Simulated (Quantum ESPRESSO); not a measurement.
# Collinear magnetic orders of MnFeAs with Quantum ESPRESSO, part 2 of 3

Does MnFeAs prefer parallel or opposed moments, or none?

Quantum ESPRESSO 7.5; PBE; plane waves with GBRV 1.5 PBE potentials, no spin-orbit coupling.

So far, absolute magnetization (μB): step 2 (run 1, typed as ferro ++++) 8.96; step 3 (run 2, typed as antiferro +−+−) 9.25.

### Step 4. Run 3 (antiferro q=(0,1/2,1/2) +−+−+−−+)

The cell is doubled to 12 atoms to hold this order. The wavevector q is in fractions of the reciprocal vectors of the crystal's primitive cell, as the cells of these inputs are built from it; moments change sign between cells as cos(2π q·R).

pw.in reads:

```
&CONTROL
  calculation = 'scf'
  prefix = 'pwscf'
  outdir = './tmp'
  pseudo_dir = './pseudo'
  disk_io = 'nowf'
/
&SYSTEM
  ibrav = 0
  celldm(1) = 8
  nat = 12
  ntyp = 5
  ecutwfc = 40
  ecutrho = 280
  nbnd = 90
  occupations = 'smearing'
  smearing = 'fd'
  degauss = 0.00367493
  nspin = 2
  starting_magnetization(1) = 0.2333
  starting_magnetization(2) = -0.2333
  starting_magnetization(3) = 0.175
  starting_magnetization(4) = -0.175
  starting_magnetization(5) = 0
/
&ELECTRONS
  conv_thr = 2.4d-08
  electron_maxstep = 150
  mixing_beta = 0.3
/
ATOMIC_SPECIES
Mn1    54.9380 mn_pbe_v1.5.uspp.F.UPF
Mn2    54.9380 mn_pbe_v1.5.uspp.F.UPF
Fe1    55.8450 fe_pbe_v1.5.uspp.F.UPF
Fe2    55.8450 fe_pbe_v1.5.uspp.F.UPF
As     74.9216 as_pbe_v1.uspp.F.UPF
CELL_PARAMETERS alat
   0.8841319889827    0.0000000000000    0.0000000000000
   0.0000000000000    1.7682639779654    0.0000000000000
   0.0000000000000    0.8841319889827    1.4160426499118
ATOMIC_POSITIONS crystal
Mn1     0.0000000000    0.0853500000    0.3293000000
Mn2     0.0000000000    0.5853500000    0.3293000000
Mn1     0.5000000000    0.6646500000    0.6707000000
Mn2     0.5000000000    0.1646500000    0.6707000000
Fe1     0.0000000000    0.0000000000    0.0000000000
Fe2     0.0000000000    0.5000000000    0.0000000000
Fe2     0.5000000000    0.2500000000    0.0000000000
Fe1     0.5000000000    0.7500000000    0.0000000000
As      0.0000000000    0.8770000000    0.7460000000
As      0.0000000000    0.3770000000    0.7460000000
As      0.5000000000    0.8730000000    0.2540000000
As      0.5000000000    0.3730000000    0.2540000000
K_POINTS automatic
8 4 8 0 0 0
```

The run is started by

```bash
> OMP_NUM_THREADS=1 mpirun -n 4 pw.x -nk 4 -in pw.in > pw.out
```

Log:

```text
     [... lines left out ...]
Program PWSCF v.7.5 starts
     [... lines left out ...]
     number of atoms/cell      =           12
     [... lines left out ...]
     number of electrons       =       144.00
     number of Kohn-Sham states=           90
     kinetic-energy cutoff     =      40.0000  Ry
     charge density cutoff     =     280.0000  Ry
     scf convergence threshold =      2.4E-08
     [... lines left out ...]
      4 Sym. Ops., with inversion, found ( 2 have fractional translation)
     [... lines left out ...]
     number of k points=    90  Fermi-Dirac smearing, width (Ry)=  0.0037
     [... lines left out ...]
     iteration # 27     ecut=    40.00 Ry     beta= 0.30
     [... lines left out ...]
     Magnetic moment per site  (integrated on atomic sphere of radius R)
     atom   1 (R=0.243)  charge= 13.1917  magn=  3.2959
     atom   2 (R=0.243)  charge= 13.1918  magn= -3.2958
     atom   3 (R=0.243)  charge= 13.1917  magn=  3.2959
     atom   4 (R=0.243)  charge= 13.1918  magn= -3.2958
     atom   5 (R=0.235)  charge= 14.3739  magn=  1.0514
     atom   6 (R=0.235)  charge= 14.3739  magn= -1.0497
     atom   7 (R=0.235)  charge= 14.3739  magn= -1.0497
     atom   8 (R=0.235)  charge= 14.3739  magn=  1.0514
     atom   9 (R=0.235)  charge=  2.6654  magn= -0.0311
     atom  10 (R=0.235)  charge=  2.6653  magn=  0.0311
     atom  11 (R=0.235)  charge=  2.6654  magn= -0.0311
     atom  12 (R=0.235)  charge=  2.6653  magn=  0.0311
     [... lines left out ...]
     the Fermi energy is    14.5794 ev
!    total energy              =   -2007.39735593 Ry
     estimated scf accuracy    <          4.3E-09 Ry
     smearing contrib. (-TS)   =      -0.00855527 Ry
     [... lines left out ...]
     total magnetization       =     0.00 Bohr mag/cell
     absolute magnetization    =    18.90 Bohr mag/cell
     convergence has been achieved in  27 iterations
```

Run time: 21 min. Hardware: 4 MPI ranks of Arm Neoverse V2, shared host; peak memory 2 GiB; 84 min of CPU time.

Spin moment in the atom's sphere by atom:

| atom | spin moment in the atom's sphere (μB) |
| --- | --- |
| Mn1 | 3.30 |
| Mn2 | -3.30 |
| Mn3 | 3.30 |
| Mn4 | -3.30 |
| Fe5 | 1.05 |
| Fe6 | -1.05 |
| Fe7 | -1.05 |
| Fe8 | 1.05 |
| As9 | -0.03 |
| As10 | 0.03 |
| As11 | -0.03 |
| As12 | 0.03 |

This step gave:

| Item | Value |
| --- | --- |
| smearing term TS | 0.1164 eV |
| magnetization | 0 μB |
| absolute magnetization | 18.90 μB |
| final state | antiferromagnetic |

### Step 5. Start 4: antiferro q=(0,0,1/2) +−−++−+−

The cell is doubled to 12 atoms to hold this order.

pw.in reads:

```
&CONTROL
  calculation = 'scf'
  prefix = 'pwscf'
  outdir = './tmp'
  pseudo_dir = './pseudo'
  disk_io = 'nowf'
/
&SYSTEM
  ibrav = 0
  celldm(1) = 8
  nat = 12
  ntyp = 5
  ecutwfc = 40
  ecutrho = 280
  nbnd = 90
  occupations = 'smearing'
  smearing = 'fd'
  degauss = 0.00367493
  nspin = 2
  starting_magnetization(1) = 0.2333
  starting_magnetization(2) = -0.2333
  starting_magnetization(3) = 0.175
  starting_magnetization(4) = -0.175
  starting_magnetization(5) = 0
/
&ELECTRONS
  conv_thr = 2.4d-08
  electron_maxstep = 150
  mixing_beta = 0.3
/
ATOMIC_SPECIES
Mn1    54.9380 mn_pbe_v1.5.uspp.F.UPF
Mn2    54.9380 mn_pbe_v1.5.uspp.F.UPF
Fe1    55.8450 fe_pbe_v1.5.uspp.F.UPF
Fe2    55.8450 fe_pbe_v1.5.uspp.F.UPF
As     74.9216 as_pbe_v1.uspp.F.UPF
CELL_PARAMETERS alat
   0.8841319889827    0.0000000000000    0.0000000000000
   0.0000000000000    0.8841319889827    0.0000000000000
   0.0000000000000    0.0000000000000    2.8320852998235
ATOMIC_POSITIONS crystal
Mn1     0.0000000000    0.5000000000    0.1646500000
Mn2     0.0000000000    0.5000000000    0.6646500000
Mn2     0.5000000000    0.0000000000    0.3353500000
Mn1     0.5000000000    0.0000000000    0.8353500000
Fe1     0.0000000000    0.0000000000    0.0000000000
Fe2     0.0000000000    0.0000000000    0.5000000000
Fe1     0.5000000000    0.5000000000    0.0000000000
Fe2     0.5000000000    0.5000000000    0.5000000000
As      0.0000000000    0.5000000000    0.3730000000
As      0.0000000000    0.5000000000    0.8730000000
As      0.5000000000    0.0000000000    0.1270000000
As      0.5000000000    0.0000000000    0.6270000000
K_POINTS automatic
8 8 4 0 0 0
```

Log:

```text
     [... lines left out ...]
Program PWSCF v.7.5 starts
     [... lines left out ...]
     number of atoms/cell      =           12
     [... lines left out ...]
     number of electrons       =       144.00
     number of Kohn-Sham states=           90
     kinetic-energy cutoff     =      40.0000  Ry
     charge density cutoff     =     280.0000  Ry
     scf convergence threshold =      2.4E-08
     [... lines left out ...]
     16 Sym. Ops., with inversion, found ( 8 have fractional translation)
     [... lines left out ...]
     number of k points=    45  Fermi-Dirac smearing, width (Ry)=  0.0037
     [... lines left out ...]
     iteration # 43     ecut=    40.00 Ry     beta= 0.30
     [... lines left out ...]
     Magnetic moment per site  (integrated on atomic sphere of radius R)
     atom   1 (R=0.243)  charge= 13.1938  magn=  3.2454
     atom   2 (R=0.243)  charge= 13.1935  magn= -3.2451
     atom   3 (R=0.243)  charge= 13.1935  magn= -3.2451
     atom   4 (R=0.243)  charge= 13.1938  magn=  3.2454
     atom   5 (R=0.235)  charge= 14.3784  magn=  0.6876
     atom   6 (R=0.235)  charge= 14.3786  magn= -0.6885
     atom   7 (R=0.235)  charge= 14.3784  magn=  0.6876
     atom   8 (R=0.235)  charge= 14.3786  magn= -0.6885
     atom   9 (R=0.235)  charge=  2.6554  magn=  0.0169
     atom  10 (R=0.235)  charge=  2.6556  magn= -0.0168
     atom  11 (R=0.235)  charge=  2.6556  magn= -0.0168
     atom  12 (R=0.235)  charge=  2.6554  magn=  0.0169
     [... lines left out ...]
     the Fermi energy is    14.4050 ev
!    total energy              =   -2007.43214067 Ry
     estimated scf accuracy    <       0.00000002 Ry
     smearing contrib. (-TS)   =      -0.00341393 Ry
     [... lines left out ...]
     total magnetization       =    -0.00 Bohr mag/cell
     absolute magnetization    =    17.21 Bohr mag/cell
     convergence has been achieved in  43 iterations
```

Elapsed: 15 min, on 4 MPI ranks; peak memory 1.4 GiB.

This step gave:

```
smearing term TS       : 0.04645 eV
magnetization          : 0 μB
absolute magnetization : 17.21 μB
final state            : antiferromagnetic
largest moment         : 3.245 μB
```

### Step 6. Start 5: antiferro q=(1/2,1/2,1/2) +−+−+−+−

The cell is doubled to 12 atoms to hold this order.

pw.in reads:

```
&CONTROL
  calculation = 'scf'
  prefix = 'pwscf'
  outdir = './tmp'
  pseudo_dir = './pseudo'
  disk_io = 'nowf'
/
&SYSTEM
  ibrav = 0
  celldm(1) = 8
  nat = 12
  ntyp = 5
  ecutwfc = 40
  ecutrho = 280
  nbnd = 90
  occupations = 'smearing'
  smearing = 'fd'
  degauss = 0.00367493
  nspin = 2
  starting_magnetization(1) = 0.2333
  starting_magnetization(2) = -0.2333
  starting_magnetization(3) = 0.175
  starting_magnetization(4) = -0.175
  starting_magnetization(5) = 0
/
&ELECTRONS
  conv_thr = 2.4d-08
  electron_maxstep = 150
  mixing_beta = 0.3
/
ATOMIC_SPECIES
Mn1    54.9380 mn_pbe_v1.5.uspp.F.UPF
Mn2    54.9380 mn_pbe_v1.5.uspp.F.UPF
Fe1    55.8450 fe_pbe_v1.5.uspp.F.UPF
Fe2    55.8450 fe_pbe_v1.5.uspp.F.UPF
As     74.9216 as_pbe_v1.uspp.F.UPF
CELL_PARAMETERS alat
   1.7682639779654    0.0000000000000    0.0000000000000
   0.8841319889827    0.8841319889827    0.0000000000000
   0.8841319889827    0.0000000000000    1.4160426499118
ATOMIC_POSITIONS crystal
Mn1     0.5853500000    0.5000000000    0.3293000000
Mn2     0.0853500000    0.5000000000    0.3293000000
Mn1     0.9146500000    0.0000000000    0.6707000000
Mn2     0.4146500000    0.0000000000    0.6707000000
Fe1     0.0000000000    0.0000000000    0.0000000000
Fe2     0.5000000000    0.0000000000    0.0000000000
Fe1     0.0000000000    0.5000000000    0.0000000000
Fe2     0.5000000000    0.5000000000    0.0000000000
As      0.3770000000    0.5000000000    0.7460000000
As      0.8770000000    0.5000000000    0.7460000000
As      0.1230000000    0.0000000000    0.2540000000
As      0.6230000000    0.0000000000    0.2540000000
K_POINTS automatic
4 8 8 0 0 0
```

Log:

```text
     [... lines left out ...]
Program PWSCF v.7.5 starts
     [... lines left out ...]
     number of atoms/cell      =           12
     [... lines left out ...]
     number of electrons       =       144.00
     number of Kohn-Sham states=           90
     kinetic-energy cutoff     =      40.0000  Ry
     charge density cutoff     =     280.0000  Ry
     scf convergence threshold =      2.4E-08
     [... lines left out ...]
      4 Sym. Ops. (no inversion) found ( 2 have fractional translation)
     [... lines left out ...]
     number of k points=    55  Fermi-Dirac smearing, width (Ry)=  0.0037
     [... lines left out ...]
     iteration # 25     ecut=    40.00 Ry     beta= 0.30
     [... lines left out ...]
     Magnetic moment per site  (integrated on atomic sphere of radius R)
     atom   1 (R=0.243)  charge= 13.1943  magn=  3.3120
     atom   2 (R=0.243)  charge= 13.1941  magn= -3.3119
     atom   3 (R=0.243)  charge= 13.1941  magn=  3.3119
     atom   4 (R=0.243)  charge= 13.1943  magn= -3.3119
     atom   5 (R=0.235)  charge= 14.3690  magn=  1.4464
     atom   6 (R=0.235)  charge= 14.3689  magn= -1.4462
     atom   7 (R=0.235)  charge= 14.3690  magn=  1.4464
     atom   8 (R=0.235)  charge= 14.3689  magn= -1.4462
     atom   9 (R=0.235)  charge=  2.6698  magn= -0.0191
     atom  10 (R=0.235)  charge=  2.6694  magn=  0.0191
     atom  11 (R=0.235)  charge=  2.6694  magn= -0.0191
     atom  12 (R=0.235)  charge=  2.6698  magn=  0.0191
     [... lines left out ...]
     the Fermi energy is    14.5256 ev
!    total energy              =   -2007.40405181 Ry
     estimated scf accuracy    <          5.0E-09 Ry
     smearing contrib. (-TS)   =      -0.00601264 Ry
     [... lines left out ...]
     total magnetization       =     0.00 Bohr mag/cell
     absolute magnetization    =    20.63 Bohr mag/cell
     convergence has been achieved in  25 iterations
```

The job ended after 14 min (4 MPI ranks; peak memory 1.6 GiB; 58 min of CPU time).

Read from the output:

```yaml
smearing_term_ts: 0.08181 eV
magnetization: 0 μB
absolute_magnetization: 20.63 μB
final_state: antiferromagnetic
largest_moment: 3.312 μB
```

### Step 7. Run 6, typed as antiferro q=(0,0,1/2) +−−++−−+

This order needs a doubled cell of 12 atoms.

pw.in reads:

```
&CONTROL
  calculation = 'scf'
  prefix = 'pwscf'
  outdir = './tmp'
  pseudo_dir = './pseudo'
  disk_io = 'nowf'
/
&SYSTEM
  ibrav = 0
  celldm(1) = 8
  nat = 12
  ntyp = 5
  ecutwfc = 40
  ecutrho = 280
  nbnd = 90
  occupations = 'smearing'
  smearing = 'fd'
  degauss = 0.00367493
  nspin = 2
  starting_magnetization(1) = 0.2333
  starting_magnetization(2) = -0.2333
  starting_magnetization(3) = 0.175
  starting_magnetization(4) = -0.175
  starting_magnetization(5) = 0
/
&ELECTRONS
  conv_thr = 2.4d-08
  electron_maxstep = 150
  mixing_beta = 0.3
/
ATOMIC_SPECIES
Mn1    54.9380 mn_pbe_v1.5.uspp.F.UPF
Mn2    54.9380 mn_pbe_v1.5.uspp.F.UPF
Fe1    55.8450 fe_pbe_v1.5.uspp.F.UPF
Fe2    55.8450 fe_pbe_v1.5.uspp.F.UPF
As     74.9216 as_pbe_v1.uspp.F.UPF
CELL_PARAMETERS alat
   0.8841319889827    0.0000000000000    0.0000000000000
   0.0000000000000    0.8841319889827    0.0000000000000
   0.0000000000000    0.0000000000000    2.8320852998235
ATOMIC_POSITIONS crystal
Mn1     0.0000000000    0.5000000000    0.1646500000
Mn2     0.0000000000    0.5000000000    0.6646500000
Mn2     0.5000000000    0.0000000000    0.3353500000
Mn1     0.5000000000    0.0000000000    0.8353500000
Fe1     0.0000000000    0.0000000000    0.0000000000
Fe2     0.0000000000    0.0000000000    0.5000000000
Fe2     0.5000000000    0.5000000000    0.0000000000
Fe1     0.5000000000    0.5000000000    0.5000000000
As      0.0000000000    0.5000000000    0.3730000000
As      0.0000000000    0.5000000000    0.8730000000
As      0.5000000000    0.0000000000    0.1270000000
As      0.5000000000    0.0000000000    0.6270000000
K_POINTS automatic
8 8 4 0 0 0
```

Log:

```text
     [... lines left out ...]
Program PWSCF v.7.5 starts
     [... lines left out ...]
     number of atoms/cell      =           12
     [... lines left out ...]
     number of electrons       =       144.00
     number of Kohn-Sham states=           90
     kinetic-energy cutoff     =      40.0000  Ry
     charge density cutoff     =     280.0000  Ry
     scf convergence threshold =      2.4E-08
     [... lines left out ...]
      8 Sym. Ops. (no inversion) found
     [... lines left out ...]
     number of k points=    45  Fermi-Dirac smearing, width (Ry)=  0.0037
     [... lines left out ...]
     iteration # 45     ecut=    40.00 Ry     beta= 0.30
     [... lines left out ...]
     Magnetic moment per site  (integrated on atomic sphere of radius R)
     atom   1 (R=0.243)  charge= 13.1938  magn=  3.2452
     atom   2 (R=0.243)  charge= 13.1936  magn= -3.2451
     atom   3 (R=0.243)  charge= 13.1936  magn= -3.2451
     atom   4 (R=0.243)  charge= 13.1938  magn=  3.2452
     atom   5 (R=0.235)  charge= 14.3784  magn=  0.6872
     atom   6 (R=0.235)  charge= 14.3785  magn= -0.6883
     atom   7 (R=0.235)  charge= 14.3784  magn=  0.6891
     atom   8 (R=0.235)  charge= 14.3786  magn= -0.6883
     atom   9 (R=0.235)  charge=  2.6554  magn=  0.0169
     atom  10 (R=0.235)  charge=  2.6556  magn= -0.0169
     atom  11 (R=0.235)  charge=  2.6556  magn= -0.0169
     atom  12 (R=0.235)  charge=  2.6554  magn=  0.0169
     [... lines left out ...]
     the Fermi energy is    14.4049 ev
!    total energy              =   -2007.43214067 Ry
     estimated scf accuracy    <       0.00000002 Ry
     smearing contrib. (-TS)   =      -0.00341531 Ry
     [... lines left out ...]
     total magnetization       =    -0.00 Bohr mag/cell
     absolute magnetization    =    17.21 Bohr mag/cell
     convergence has been achieved in  45 iterations
```

It took 16 min on 4 MPI ranks; peak memory 1.5 GiB.

Read from the output:

```
smearing term TS       : 0.04647 eV
magnetization          : 0 μB
absolute magnetization : 17.21 μB
final state            : antiferromagnetic
largest moment         : 3.245 μB
```

The typed signs were not kept.

### Step 8. Run 7, typed as no spin polarisation

pw.in reads:

```
&CONTROL
  calculation = 'scf'
  prefix = 'pwscf'
  outdir = './tmp'
  pseudo_dir = './pseudo'
  disk_io = 'nowf'
/
&SYSTEM
  ibrav = 0
  celldm(1) = 8
  nat = 6
  ntyp = 3
  ecutwfc = 40
  ecutrho = 280
  nbnd = 47
  occupations = 'smearing'
  smearing = 'fd'
  degauss = 0.00367493
/
&ELECTRONS
  conv_thr = 1.2d-08
  electron_maxstep = 150
  mixing_beta = 0.3
/
ATOMIC_SPECIES
Mn     54.9380 mn_pbe_v1.5.uspp.F.UPF
Fe     55.8450 fe_pbe_v1.5.uspp.F.UPF
As     74.9216 as_pbe_v1.uspp.F.UPF
CELL_PARAMETERS alat
   0.8841319889827    0.0000000000000    0.0000000000000
   0.0000000000000    0.8841319889827    0.0000000000000
   0.0000000000000    0.0000000000000    1.4160426499118
ATOMIC_POSITIONS crystal
Mn      0.0000000000    0.5000000000    0.3293000000
Mn      0.5000000000    0.0000000000    0.6707000000
Fe      0.0000000000    0.0000000000    0.0000000000
Fe      0.5000000000    0.5000000000    0.0000000000
As      0.0000000000    0.5000000000    0.7460000000
As      0.5000000000    0.0000000000    0.2540000000
K_POINTS automatic
8 8 8 0 0 0
```

Log:

```text
     [... lines left out ...]
Program PWSCF v.7.5 starts
     [... lines left out ...]
     number of atoms/cell      =            6
     [... lines left out ...]
     number of electrons       =        72.00
     number of Kohn-Sham states=           47
     kinetic-energy cutoff     =      40.0000  Ry
     charge density cutoff     =     280.0000  Ry
     scf convergence threshold =      1.2E-08
     [... lines left out ...]
     16 Sym. Ops., with inversion, found ( 8 have fractional translation)
     [... lines left out ...]
     number of k points=    75  Fermi-Dirac smearing, width (Ry)=  0.0037
     [... lines left out ...]
     iteration # 28     ecut=    40.00 Ry     beta= 0.30
     [... lines left out ...]
     the Fermi energy is    14.1721 ev
!    total energy              =   -1003.58059390 Ry
     estimated scf accuracy    <       0.00000001 Ry
     smearing contrib. (-TS)   =      -0.00610845 Ry
     [... lines left out ...]
     convergence has been achieved in  28 iterations
```

It took 91 s on 4 MPI ranks; peak memory 0.54 GiB; 6 min of CPU time.

Numbers from this step:

| Property | Result |
| --- | --- |
| smearing term TS | 0.08311 eV |
| final state | non-magnetic (no spin polarisation) |

(Part 2 of 3 ends here.)

[Logs and program files are shortened in this print: banners, set-up blocks, solver, clock and traceback lines can be left out without a mark of their own.]

[Logs are printed without paths, hosts, clocks, repeated set-up lines and the standing remarks that a program may print on its own settings, such as how far it seeks lower states.]

[Hosts, paths, dates, database ids (printed as entryN), source tags and the programs' standing remarks are cut or masked in the printed files.]

[Where a cell is said to come from a database of computed structures, the database is the Materials Project.]
